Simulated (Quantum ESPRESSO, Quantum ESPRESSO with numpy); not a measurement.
## H: |S| of holes against n = N_ionised, fitted and tested on a withheld row

System: H, 2 H in the cell, space group I4/mmm. Cell as run: a = 3.250, b = 3.250, c = 3.250 Å, angles 116.8, 116.8, 95.6°, 2 atoms. From the study “H: polar coupling, polarons and model mobilities”.

Method: DFT PBEsol, scalar-relativistic, plane waves, PseudoDojo stringent norm-conserving pseudopotentials (Quantum ESPRESSO 7.5). Settings shared by all rows: cutoff 72 Ry, fixed occupations. The crystal has no polar mode, so only acoustic and impurity scattering are counted; intervalley and optical deformation scattering would lower the mobility. These are closed-form models on parabolic, isotropic bands, good for trends. They leave out intervalley, optical deformation and piezoelectric scattering, so where polar coupling is weak the mobilities can be several times too high, for holes up to ten times. Semilocal functionals usually give gaps that are too small, and light masses that are too light along with them.

Parabolic valleys, relaxation times added by rate.

Results; the value marked ? is withheld:

| n = N_ionised (cm⁻³) | \|S\| of holes (μV/K) |
| --- | --- |
| 1.000e15 | 1222 |
| 1.000e16 | 1026 |
| 1.000e17 | 835 |
| 1.000e18 | 652 |
| 1.000e19 | ? |
| 1.000e20 | 247 |

Fit the rows given and predict the |S| of holes at n = N_ionised = 1.000e19 cm⁻³.

**Law.** For a non-degenerate semiconductor the Seebeck coefficient moves by (k/e) ln 10 = 198 μV/K for each decade of carriers, a straight line in log10 n. Only rows with |S| over 200 μV/K (a picked bound, near the onset of degeneracy) and past any maximum of |S| are used. In symbols, S = c0 + c1 log10 n, with |S| of holes in μV/K.

**Fit.** Least squares on 5 rows: the means are 17.2 for log10 n and 796.4 for the value; the sums about the means are Sxx = 14.8 and Sxy = -2873.4. So c1 = Sxy/Sxx = -194.15 and c0 = 796.4 − c1 × 17.2 = 4135.76.

| n = N_ionised (cm⁻³) | log10 n | computed | fit | computed − fit |
| --- | --- | --- | --- | --- |
| 1.000e15 | 15 | 1222 | 1223.5 | -1.5 |
| 1.000e16 | 16 | 1026 | 1029.4 | -3.4 |
| 1.000e17 | 17 | 835 | 835.2 | -0.2 |
| 1.000e18 | 18 | 652 | 641.1 | 10.9 |
| 1.000e20 | 20 | 247 | 252.8 | -5.8 |

The slope is -194 μV/K a decade, 98 % of the non-degenerate 198.

**Prediction.** At n = N_ionised = 1.000e19 cm⁻³, log10 n = 19, so the law predicts 446.9 μV/K. The computed value is 461 μV/K, 14.1 above the prediction (3.2 % of it). The row lies between fitted rows, so this is an interpolation. The miss is 2.4 times the rms residual of the fit, 5.8.

Wall times in the study that this comes from, which may hold more runs than are used here (PBEsol, H, 2 atoms, cutoff 72 Ry), on shared hosts:

| program | run | k-mesh | dense mesh | hardware | runs | wall time |
| --- | --- | --- | --- | --- | --- | --- |
| Quantum ESPRESSO's pw.x | SCF | 8×8×8 | – | 4 MPI ranks of Arm Neoverse V2 | 2 | 1.8 to 1.9 s each |
| Quantum ESPRESSO's pw.x | cell relaxation | 8×8×8 | – | 4 MPI ranks of Arm Neoverse V2 | 1 | 24 s |
| Quantum ESPRESSO's pw.x | states at fixed density | 14×14×14 | 14×14×14 | 4 MPI ranks of Arm Neoverse V2 | 1 | 7.4 s |
| Quantum ESPRESSO's pw.x | bands at fixed density | – | – | 4 MPI ranks of Arm Neoverse V2 | 10 | 0.89 to 6.9 s each |
| Quantum ESPRESSO's pw.x | relaxation of atoms | 6×6×6 | – | 4 MPI ranks of Arm Neoverse V2 | 6 | 1.5 to 2.5 s each |
| Quantum ESPRESSO's ph.x | phonons by linear response | 8×8×8 | – | 4 MPI ranks of Arm Neoverse V2 | 1 | 8 s |
| Quantum ESPRESSO's dynmat.x | zone-centre modes, IR and Raman | 8×8×8 | – | 1 thread of Arm Neoverse V2 | 3 | 0.51 s each |

Each time is that of one step. Some steps read the files of earlier runs, which need not all be listed here.

[Hosts, paths, dates, database ids (printed as entryN), source tags and the programs' standing remarks are cut or masked in the printed files.]
